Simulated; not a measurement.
# LiTaO3 (R3c): the host for defect calculations, part 3 of 3

Aim: the runs on the perfect crystal LiTaO3 (R3c) that a defect calculation needs first.

Plane-wave PAW DFT, PBE; relaxation of the host's cell and atoms (the session's first sound run).

So far: The structure; Host cell relaxation; Defect free supercell relaxed from its symmetric sites.

**4. Defect free supercell relaxed from displaced atoms**

This step: plane-wave PAW DFT, PBE; relaxation of the defect-free supercell from random displacements, a test of the host's stability.

File pristine.rattled/input.yaml:

```yaml
crystal:
  lattice:
    - [5.1913826444, 2.9972461336, 9.2809521983]
    - [-5.1913826444, 2.9972461336, 9.2809521983]
    - [0.0, -5.994492368, 9.2809521657]
  atoms:
    - { symbol: Li, position: [0.1409589132, 0.1409589132, 0.1409589132] }
    - { symbol: Li, position: [0.3909589131, 0.3909589131, 0.3909589131] }
    - { symbol: Ta, position: [0.4999062517, 0.4999062517, 0.4999062517] }
    - { symbol: Ta, position: [0.2499062517, 0.2499062517, 0.2499062517] }
    - { symbol: O, position: [0.430964136, 0.3091782281, 0.113091966] }
    - { symbol: O, position: [0.180964136, 0.363091966, 0.0591782281] }
    - { symbol: O, position: [0.363091966, 0.0591782281, 0.180964136] }
    - { symbol: O, position: [0.0591782281, 0.180964136, 0.363091966] }
    - { symbol: O, position: [0.113091966, 0.430964136, 0.3091782281] }
    - { symbol: O, position: [0.3091782281, 0.113091966, 0.430964136] }
    - { symbol: Li, position: [0.1409589132, 0.1409589132, 0.6409589132] }
    - { symbol: Li, position: [0.3909589131, 0.3909589131, 0.8909589132] }
    - { symbol: Ta, position: [0.4999062517, 0.4999062517, 0.9999062517] }
    - { symbol: Ta, position: [0.2499062517, 0.2499062517, 0.7499062517] }
    - { symbol: O, position: [0.430964136, 0.3091782281, 0.6130919661] }
    - { symbol: O, position: [0.180964136, 0.363091966, 0.5591782281] }
    - { symbol: O, position: [0.363091966, 0.0591782281, 0.680964136] }
    - { symbol: O, position: [0.0591782281, 0.180964136, 0.863091966] }
    - { symbol: O, position: [0.113091966, 0.430964136, 0.8091782281] }
    - { symbol: O, position: [0.3091782281, 0.113091966, 0.930964136] }
    - { symbol: Li, position: [0.1409589132, 0.6409589132, 0.1409589132] }
    - { symbol: Li, position: [0.3909589131, 0.8909589132, 0.3909589131] }
    - { symbol: Ta, position: [0.4999062517, 0.9999062517, 0.4999062517] }
    - { symbol: Ta, position: [0.2499062517, 0.7499062517, 0.2499062517] }
    - { symbol: O, position: [0.430964136, 0.8091782281, 0.113091966] }
    - { symbol: O, position: [0.180964136, 0.863091966, 0.0591782281] }
    - { symbol: O, position: [0.363091966, 0.5591782281, 0.180964136] }
    - { symbol: O, position: [0.0591782281, 0.680964136, 0.363091966] }
    - { symbol: O, position: [0.113091966, 0.930964136, 0.3091782281] }
    - { symbol: O, position: [0.3091782281, 0.6130919661, 0.430964136] }
    - { symbol: Li, position: [0.1409589132, 0.6409589132, 0.6409589132] }
    - { symbol: Li, position: [0.3909589131, 0.8909589132, 0.8909589132] }
    - { symbol: Ta, position: [0.4999062517, 0.9999062517, 0.9999062517] }
    - { symbol: Ta, position: [0.2499062517, 0.7499062517, 0.7499062517] }
    - { symbol: O, position: [0.430964136, 0.8091782281, 0.6130919661] }
    - { symbol: O, position: [0.180964136, 0.863091966, 0.5591782281] }
    - { symbol: O, position: [0.363091966, 0.5591782281, 0.680964136] }
    - { symbol: O, position: [0.0591782281, 0.680964136, 0.863091966] }
    - { symbol: O, position: [0.113091966, 0.930964136, 0.8091782281] }
    - { symbol: O, position: [0.3091782281, 0.6130919661, 0.930964136] }
    - { symbol: Li, position: [0.6409589132, 0.1409589132, 0.1409589132] }
    - { symbol: Li, position: [0.8909589132, 0.3909589131, 0.3909589131] }
    - { symbol: Ta, position: [0.9999062517, 0.4999062517, 0.4999062517] }
    - { symbol: Ta, position: [0.7499062517, 0.2499062517, 0.2499062517] }
    - { symbol: O, position: [0.930964136, 0.3091782281, 0.113091966] }
    - { symbol: O, position: [0.680964136, 0.363091966, 0.0591782281] }
    - { symbol: O, position: [0.863091966, 0.0591782281, 0.180964136] }
    - { symbol: O, position: [0.5591782281, 0.180964136, 0.363091966] }
    - { symbol: O, position: [0.6130919661, 0.430964136, 0.3091782281] }
    - { symbol: O, position: [0.8091782281, 0.113091966, 0.430964136] }
    - { symbol: Li, position: [0.6409589132, 0.1409589132, 0.6409589132] }
    - { symbol: Li, position: [0.8909589132, 0.3909589131, 0.8909589132] }
    - { symbol: Ta, position: [0.9999062517, 0.4999062517, 0.9999062517] }
    - { symbol: Ta, position: [0.7499062517, 0.2499062517, 0.7499062517] }
    - { symbol: O, position: [0.930964136, 0.3091782281, 0.6130919661] }
    - { symbol: O, position: [0.680964136, 0.363091966, 0.5591782281] }
    - { symbol: O, position: [0.863091966, 0.0591782281, 0.680964136] }
    - { symbol: O, position: [0.5591782281, 0.180964136, 0.863091966] }
    - { symbol: O, position: [0.6130919661, 0.430964136, 0.8091782281] }
    - { symbol: O, position: [0.8091782281, 0.113091966, 0.930964136] }
    - { symbol: Li, position: [0.6409589132, 0.6409589132, 0.1409589132] }
    - { symbol: Li, position: [0.8909589132, 0.8909589132, 0.3909589131] }
    - { symbol: Ta, position: [0.9999062517, 0.9999062517, 0.4999062517] }
    - { symbol: Ta, position: [0.7499062517, 0.7499062517, 0.2499062517] }
    - { symbol: O, position: [0.930964136, 0.8091782281, 0.113091966] }
    - { symbol: O, position: [0.680964136, 0.863091966, 0.0591782281] }
    - { symbol: O, position: [0.863091966, 0.5591782281, 0.180964136] }
    - { symbol: O, position: [0.5591782281, 0.680964136, 0.363091966] }
    - { symbol: O, position: [0.6130919661, 0.930964136, 0.3091782281] }
    - { symbol: O, position: [0.8091782281, 0.6130919661, 0.430964136] }
    - { symbol: Li, position: [0.6409589132, 0.6409589132, 0.6409589132] }
    - { symbol: Li, position: [0.8909589132, 0.8909589132, 0.8909589132] }
    - { symbol: Ta, position: [0.9999062517, 0.9999062517, 0.9999062517] }
    - { symbol: Ta, position: [0.7499062517, 0.7499062517, 0.7499062517] }
    - { symbol: O, position: [0.930964136, 0.8091782281, 0.6130919661] }
    - { symbol: O, position: [0.680964136, 0.863091966, 0.5591782281] }
    - { symbol: O, position: [0.863091966, 0.5591782281, 0.680964136] }
    - { symbol: O, position: [0.5591782281, 0.680964136, 0.863091966] }
    - { symbol: O, position: [0.6130919661, 0.930964136, 0.8091782281] }
    - { symbol: O, position: [0.8091782281, 0.6130919661, 0.930964136] }
basis:
  ecutwfc: 420
  xc_grid: 2
hamiltonian:
  xc: pbe
kpoints:
  mp_grid: { grid: [1, 1, 1] }
scf:
  occupations: { method: fermi_dirac, width: 0.01 }
  max_iter: 80
output:
  forces: true
relax:
  f_tol: 0.01
  max_steps: 120
  random_displacement: { amplitude: 0.08, seed: 2248 }
checkpoint:
  write: "../pristine.rattled.run"
  compress: false
  write_wavefunctions: false
  write_every: 100000
```

Started as:

```
$ dft run input.yaml --threads 4 --pin off --max-ram 7536MiB --backend cpu --events-out ev --progress --plain --runs-dir out
```

Numbers of over 12 decimals in the logs are rounded to 6 here.

The log of the run:

```text
[...]
Crystal: 80 atoms, lattice volume = 866.461 Å³
Basis set: ecut = 420 eV, 16993 PW (Γ), exchange–correlation on 150×150×150 points (8 copies of the dense FFT grid, shifted against one another)
Bands: 352, of which v1, the nominal top of the filled ones, is band 272 counted from 1 (271 counted from 0)
Symmetry: 1 space group operations
k-points: 1
[...]
SCF iter   1: F=—  HF=-189521.692786 eV  |F-HF|=—  |Δ(HF+E_count)|=         —  Δρ=2.61e-3  dr2=5.24e-2  ethr=1.77e-3  ⟨swp⟩=6.0  Hψ=1306  notcnv=0  defer=65
[...]
SCF iter   7: F=-189521.694517 eV  HF=-189521.694518 eV  |F-HF|=6.39e-7  |Δ(HF+E_count)|=   2.20e-6  Δρ=1.22e-5  dr2=1.21e-6  ethr=4.60e-10  ⟨swp⟩=4.0  Hψ=906  notcnv=0
SCF 1 converged in 7 iterations: F = -189521.694517 eV  dr2 = 1.21e-6
[...]
relax step   1: F+E_penalty+E_count = -189521.69451742 eV  Δ(F+E_penalty+E_count) = +0.000e0 eV  max|allowed force component| = 3.826e0 eV/Å  Δτ_max = 0.0000 Å  (7 SCF iters, dr2 threshold 2.50e-6 eV, accepted)
[...]
relax step   2: F+E_penalty+E_count = -189524.94494458 eV  Δ(F+E_penalty+E_count) = -3.250e0 eV  max|allowed force component| = 9.510e-1 eV/Å  Δτ_max = 0.1185 Å  (7 SCF iters, dr2 threshold 1.00e-4 eV, accepted)
relax step   3: F+E_penalty+E_count = -189525.45585215 eV  Δ(F+E_penalty+E_count) = -5.109e-1 eV  max|allowed force component| = 2.684e-1 eV/Å  Δτ_max = 0.2000 Å  (7 SCF iters, dr2 threshold 5.65e-5 eV, accepted)
relax step   4: F+E_penalty+E_count = -189525.60322652 eV  Δ(F+E_penalty+E_count) = -1.474e-1 eV  max|allowed force component| = 3.824e-2 eV/Å  Δτ_max = 0.1297 Å  (7 SCF iters, dr2 threshold 4.50e-6 eV, accepted)
SCF iter   1: F=—  HF=-189525.604961 eV  |F-HF|=—  |Δ(HF+E_count)|=         —  Δρ=5.51e-4  dr2=2.65e-3  ethr=5.50e-6  ⟨swp⟩=2.0  Hψ=574  notcnv=0  defer=75
[...]
SCF iter   7: F=-189525.605161 eV  HF=-189525.605161 eV  |F-HF|=2.54e-8  |Δ(HF+E_count)|=   3.86e-8  Δρ=1.92e-6  dr2=3.41e-8  ethr=1.84e-11  ⟨swp⟩=3.0  Hψ=988  notcnv=0
SCF 5 converged in 7 iterations: F = -189525.605161 eV  dr2 = 3.41e-8
relax step   5: F+E_penalty+E_count = -189525.60516056 eV  Δ(F+E_penalty+E_count) = -1.934e-3 eV  max|allowed force component| = 4.072e-3 eV/Å  Δτ_max = 0.0163 Å  (7 SCF iters, accepted)
SCF converged after 7 iterations
Free energy (F): -189525.605161 eV
[...]
Internal energy: -189525.605161 eV  (E = F + TS)
E sigma→0 (E₀):  -189525.605161 eV
Fermi energy:    9.363872 eV
[...]
--- Forces (eV/Å), atoms counted from 1 ---
  atom   1  Li    -0.00000144    -0.00006870    -0.00139813
  atom   2  Li     0.00109017    -0.00067886    -0.00003399
  atom   3  Ta    -0.00024073    -0.00103183    -0.00048725
  atom   4  Ta    -0.00235725    -0.00076472     0.00159802
  atom   5  O      0.00256914    -0.00116538    -0.00052703
  atom   6  O     -0.00248726     0.00346790    -0.00116661
  atom   7  O      0.00387513     0.00002920    -0.00126015
  atom   8  O     -0.00246163     0.00172472     0.00111756
  atom   9  O     -0.00234822     0.00131251     0.00199577
  atom  10  O     -0.00072475     0.00035860     0.00104396
  atom  11  Li    -0.00033456    -0.00100717    -0.00085627
  atom  12  Li     0.00008540    -0.00116389    -0.00031660
  atom  13  Ta    -0.00032405    -0.00018515     0.00088545
  atom  14  Ta    -0.00186499    -0.00034169     0.00008931
  atom  15  O      0.00314197     0.00107338     0.00119055
  atom  16  O      0.00034479     0.00302685    -0.00109544
  atom  17  O      0.00179720    -0.00021340    -0.00032226
  atom  18  O     -0.00297289    -0.00145587    -0.00014488
  atom  19  O     -0.00019641     0.00193286     0.00055767
  atom  20  O     -0.00046216    -0.00131827     0.00140799
  atom  21  Li     0.00106349    -0.00009867    -0.00110509
  atom  22  Li    -0.00113198     0.00027881    -0.00144175
  atom  23  Ta    -0.00117362    -0.00101287     0.00020449
  atom  24  Ta    -0.00096570    -0.00322373     0.00155517
  atom  25  O      0.00197170    -0.00017014     0.00110854
  atom  26  O      0.00072919     0.00224799    -0.00036699
  atom  27  O      0.00060183    -0.00076054     0.00126157
  atom  28  O     -0.00130214    -0.00070470     0.00010074
  atom  29  O      0.00052778     0.00407252    -0.00052314
  atom  30  O     -0.00191344     0.00041554    -0.00099189
  atom  31  Li    -0.00011034     0.00063055    -0.00050246
  atom  32  Li     0.00079298    -0.00006152     0.00023616
  atom  33  Ta    -0.00170262    -0.00315617    -0.00073364
  atom  34  Ta     0.00014397     0.00349786     0.00068560
  atom  35  O      0.00087503    -0.00073762    -0.00225430
  atom  36  O      0.00073691     0.00231782     0.00122405
  atom  37  O      0.00185604    -0.00188899    -0.00051291
  atom  38  O      0.00020048    -0.00085345     0.00170907
  atom  39  O      0.00013559     0.00189903    -0.00031806
  atom  40  O     -0.00024779    -0.00292321     0.00202826
[...]
atom  69  O      0.00214833     0.00217679    -0.00112192
  atom  70  O     -0.00177007    -0.00060712     0.00068951
  atom  71  Li    -0.00111224    -0.00021642    -0.00100998
  atom  72  Li    -0.00074006     0.00020606    -0.00094892
  atom  73  Ta    -0.00341717    -0.00077343    -0.00148815
  atom  74  Ta     0.00077657    -0.00096763     0.00057871
  atom  75  O      0.00095419    -0.00186646     0.00131164
  atom  76  O     -0.00130246    -0.00003684     0.00112070
  atom  77  O      0.00209770     0.00150703    -0.00130736
  atom  78  O     -0.00139318    -0.00213971    -0.00127923
  atom  79  O      0.00009849     0.00294740     0.00095839
  atom  80  O     -0.00091398    -0.00016936     0.00041098
  max |Σ_I F_I| component: 2.83e-5 eV/Å
--- Relaxed structure (5 steps of the walk, 5 accepted, 0 SCFs on fresh bases) ---
  F+E_penalty+E_count = -189525.60516056 eV   max|allowed force component| = 4.072e-3 eV/Å
  atoms:
    - { symbol: Li, position: [0.141940, 0.140362, 0.141894] }
    - { symbol: Li, position: [0.391848, 0.390414, 0.391840] }
    - { symbol: Ta, position: [0.501034, 0.499464, 0.500951] }
    - { symbol: Ta, position: [0.251065, 0.249408, 0.250966] }
    - { symbol: O, position: [0.431412, 0.307366, 0.112036] }
    - { symbol: O, position: [0.181375, 0.360490, 0.058928] }
    - { symbol: O, position: [0.362058, 0.057376, 0.181353] }
    - { symbol: O, position: [0.058934, 0.179803, 0.362030] }
    - { symbol: O, position: [0.112066, 0.429767, 0.308936] }
    - { symbol: O, position: [0.308924, 0.110452, 0.431397] }
    - { symbol: Li, position: [0.141983, 0.140358, 0.641824] }
    - { symbol: Li, position: [0.391916, 0.390390, 0.891801] }
    - { symbol: Ta, position: [0.501027, 0.499461, 1.000935] }
    - { symbol: Ta, position: [0.251045, 0.249439, 0.750978] }
    - { symbol: O, position: [0.431393, 0.307368, 0.612066] }
    - { symbol: O, position: [0.181376, 0.360510, 0.558931] }
    - { symbol: O, position: [0.362071, 0.057359, 0.681375] }
    - { symbol: O, position: [0.058949, 0.179825, 0.862025] }
    - { symbol: O, position: [0.112053, 0.429827, 0.808917] }
    - { symbol: O, position: [0.308912, 0.110483, 0.931391] }
    - { symbol: Li, position: [0.141905, 0.640331, 0.141940] }
    - { symbol: Li, position: [0.391980, 0.890329, 0.391903] }
    - { symbol: Ta, position: [0.501040, 0.999448, 0.500970] }
    - { symbol: Ta, position: [0.251063, 0.749420, 0.250957] }
    - { symbol: O, position: [0.431413, 0.807353, 0.112040] }
    - { symbol: O, position: [0.181403, 0.860510, 0.058905] }
    - { symbol: O, position: [0.362041, 0.557365, 0.181351] }
    - { symbol: O, position: [0.058922, 0.679816, 0.362028] }
    - { symbol: O, position: [0.112047, 0.929796, 0.308920] }
    - { symbol: O, position: [0.308921, 0.610474, 0.431386] }
    - { symbol: Li, position: [0.141907, 0.640305, 0.641904] }
    - { symbol: Li, position: [0.391887, 0.890378, 0.891841] }
    - { symbol: Ta, position: [0.501045, 0.999463, 1.000940] }
    - { symbol: Ta, position: [0.251008, 0.749435, 0.750985] }
    - { symbol: O, position: [0.431400, 0.807357, 0.612095] }
    - { symbol: O, position: [0.181406, 0.860486, 0.558898] }
    - { symbol: O, position: [0.362059, 0.557390, 0.681350] }
    - { symbol: O, position: [0.058875, 0.679862, 0.862026] }
    - { symbol: O, position: [0.112047, 0.929834, 0.808913] }
    - { symbol: O, position: [0.308903, 0.610481, 0.931369] }
    - { symbol: Li, position: [0.642009, 0.140356, 0.141869] }
    - { symbol: Li, position: [0.891950, 0.390334, 0.391812] }
    - { symbol: Ta, position: [1.000989, 0.499446, 0.501010] }
    - { symbol: Ta, position: [0.750998, 0.249458, 0.250980] }
    - { symbol: O, position: [0.931369, 0.307394, 0.111999] }
    - { symbol: O, position: [0.681388, 0.360500, 0.058885] }
    - { symbol: O, position: [0.862008, 0.057418, 0.181325] }
    - { symbol: O, position: [0.558876, 0.179887, 0.362069] }
    - { symbol: O, position: [0.612040, 0.429857, 0.308903] }
    - { symbol: O, position: [0.808942, 0.110501, 0.431333] }
    - { symbol: Li, position: [0.641990, 0.140315, 0.641900] }
    - { symbol: Li, position: [0.891908, 0.390350, 0.891902] }
    - { symbol: Ta, position: [1.000995, 0.499453, 1.000981] }
    - { symbol: Ta, position: [0.751039, 0.249434, 0.750971] }
    - { symbol: O, position: [0.931407, 0.307352, 0.612059] }
    - { symbol: O, position: [0.681401, 0.360498, 0.558898] }
    - { symbol: O, position: [0.862054, 0.057371, 0.681347] }
    - { symbol: O, position: [0.558913, 0.179869, 0.861997] }
    - { symbol: O, position: [0.612065, 0.429850, 0.808887] }
    - { symbol: O, position: [0.808937, 0.110460, 0.931359] }
    - { symbol: Li, position: [0.641961, 0.640377, 0.141873] }
    - { symbol: Li, position: [0.891967, 0.890381, 0.391712] }
    - { symbol: Ta, position: [1.001048, 0.999423, 0.500949] }
    - { symbol: Ta, position: [0.751044, 0.749443, 0.250975] }
    - { symbol: O, position: [0.931423, 0.807341, 0.112067] }
    - { symbol: O, position: [0.681402, 0.860508, 0.058901] }
    - { symbol: O, position: [0.861999, 0.557380, 0.181377] }
    - { symbol: O, position: [0.558906, 0.679869, 0.362024] }
    - { symbol: O, position: [0.612058, 0.929845, 0.308906] }
    - { symbol: O, position: [0.808919, 0.610471, 0.431385] }
    - { symbol: Li, position: [0.641952, 0.640324, 0.641883] }
    - { symbol: Li, position: [0.891943, 0.890354, 0.891859] }
    - { symbol: Ta, position: [1.001058, 0.999450, 1.000943] }
    - { symbol: Ta, position: [0.751023, 0.749458, 0.750953] }
    - { symbol: O, position: [0.931416, 0.807338, 0.612018] }
    - { symbol: O, position: [0.681463, 0.860493, 0.558824] }
    - { symbol: O, position: [0.862028, 0.557338, 0.681423] }
    - { symbol: O, position: [0.558910, 0.679872, 0.862009] }
    - { symbol: O, position: [0.612042, 0.929842, 0.808898] }
    - { symbol: O, position: [0.808898, 0.610522, 0.931368] }
```

Run time: 27 s. Hardware: 4 threads of Intel Xeon Platinum 8559C (Emerald Rapids), shared host; peak memory 1.3 GiB.

The steps of the relaxation:

```tsv
step	energy less that of the first step (eV)	largest force component (eV/Å)
1	0.0000	3.8257
2	-3.2504	0.9510
3	-3.7613	0.2684
4	-3.9087	0.0382
5	-3.9106	0.0041
```

The atoms that moved most (Å, from the sites as typed, ahead of the random displacement, the mean shift of all atoms taken out):

```tsv
atom	dx	dy	dz	length
Ta14	0.000	0.000	0.024	0.024
Ta64	0.000	0.000	0.024	0.024
Ta23	0.000	0.000	0.024	0.024
Ta73	0.000	0.000	0.024	0.024
Ta3	0.000	0.000	0.024	0.024
Ta33	0.000	0.000	0.024	0.024
Ta43	0.000	0.000	0.024	0.024
Ta54	0.000	0.000	0.024	0.024
```

The relaxation ends 49 meV an atom lower than the displaced start, with a largest force component of 0.0041 eV/Å.

**5. Results**

- primitive cell vectors, lengths: 5.524, 5.524, 5.524 Å
- supercell relaxed in its symmetry less the displaced and relaxed one: 0.000 eV

In words: Step 2: First to last step the energy falls by 0.040 eV, across changes of basis; the largest move, 0.024 Å, is that of O10 and 5 other atoms alike. Step 3: From the first step to the last the energy fell by 0.104 eV, and the largest move was 0.024 Å (Ta3 and 15 other atoms alike). Step 4: The energy fell by 3.911 eV from the randomly displaced start; against the sites as typed, Ta14 ends farthest off, by 0.02 Å, once the mean shift is taken out. The displaced cell ends within 0.01 eV of the symmetric one relaxed in its symmetry, so no lower structure shows in this supercell. All at zero temperature.

[Logs are printed without paths, hosts, clocks, repeated set-up lines and the standing remarks that a program may print on its own settings, such as how far it seeks lower states.]

[Hosts, paths, dates, database ids (printed as entryN), source tags and the programs' standing remarks are cut or masked in the printed files.]

[Runs of the host that timed out are not shown.]

[For some hosts the program warned that the k-mesh of the response run may be too coarse for force constants and the static dielectric constant; such warnings are not always shown.]
